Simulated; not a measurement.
Wanted: a low index with the onset over 4 eV, as computed with an electronic-structure code, LDA, independent particles, without spin-orbit coupling.

**Question.** Which candidate fits best?
A. SrBi2O6 (P-31m)
B. H2CClF (P2_1)
C. PbSe (Fm-3m)
D. CdTe (F-43m)
E. C (Fd-3m)

**Answer.** B. H2CClF: onset 5.85 eV, n(1550 nm) = 1.64, ε∞ 2.69/2.45/2.73; SrBi2O6: onset 1.67 eV, n(1550 nm) = 2.34, ε∞ 5.32/5.02; PbSe: onset 0.43 eV, n(1550 nm) = 5.33, ε∞ 26.31; CdTe: onset 0.71 eV, n(1550 nm) = 3.31, ε∞ 9.95; C: onset 5.54 eV, n(1550 nm) = 2.45, ε∞ 5.99. Onset means α over 10⁴ cm⁻¹ along the first axis, or the direct gap if that lies higher, at a semilocal gap, which is as a rule too small; an indirect gap lets a real crystal absorb weakly lower down.

Wall times in the study that this comes from, which may hold more runs than are used here (cutoff 420 eV), on shared hosts:

| run | level | formula | atoms | k-mesh | dense mesh | hardware | wall time |
| --- | --- | --- | --- | --- | --- | --- | --- |
| SCF and bands | PBE | SrBi2O6 | 9 | 5×5×4 | – | 4 threads of Intel Xeon Platinum 8488C (Sapphire Rapids) | 3.5 s |
| SCF and optical response | LDA | SrBi2O6 | 9 | 5×5×4 | 6×6×4 | 4 threads of Intel Xeon Platinum 8488C (Sapphire Rapids) | 81 s |
| SCF and bands | PBE | PbSe | 2 | 6×6×6 | – | 4 threads of Arm Neoverse V1 | 1.1 s |
| SCF and optical response | LDA | PbSe | 2 | 6×6×6 | 10×10×10 | 4 threads of Arm Neoverse V1 | 19 s |
| SCF and bands | PBE | CdTe | 2 | 6×6×6 | – | 4 threads of AMD EPYC 7R43 (Zen 3) | 2.7 s |
| SCF and optical response | LDA | CdTe | 2 | 6×6×6 | 8×8×8 | 4 threads of AMD EPYC 7R43 (Zen 3) | 13 s |
| SCF and bands | PBE | H2CClF | 10 | 5×6×4 | – | 4 threads of Arm Neoverse V1 | 9.1 s |
| SCF and optical response | LDA | H2CClF | 10 | 5×6×4 | 6×6×4 | 4 threads of Arm Neoverse V1 | 65 s |
| SCF and bands | PBE | C | 2 | 11×11×11 | – | 4 threads of Intel Xeon Platinum 8488C (Sapphire Rapids) | 0.3 s |
| SCF and optical response | LDA | C | 2 | 11×11×11 | 12×12×12 | 4 threads of Intel Xeon Platinum 8488C (Sapphire Rapids) | 1.6 s |
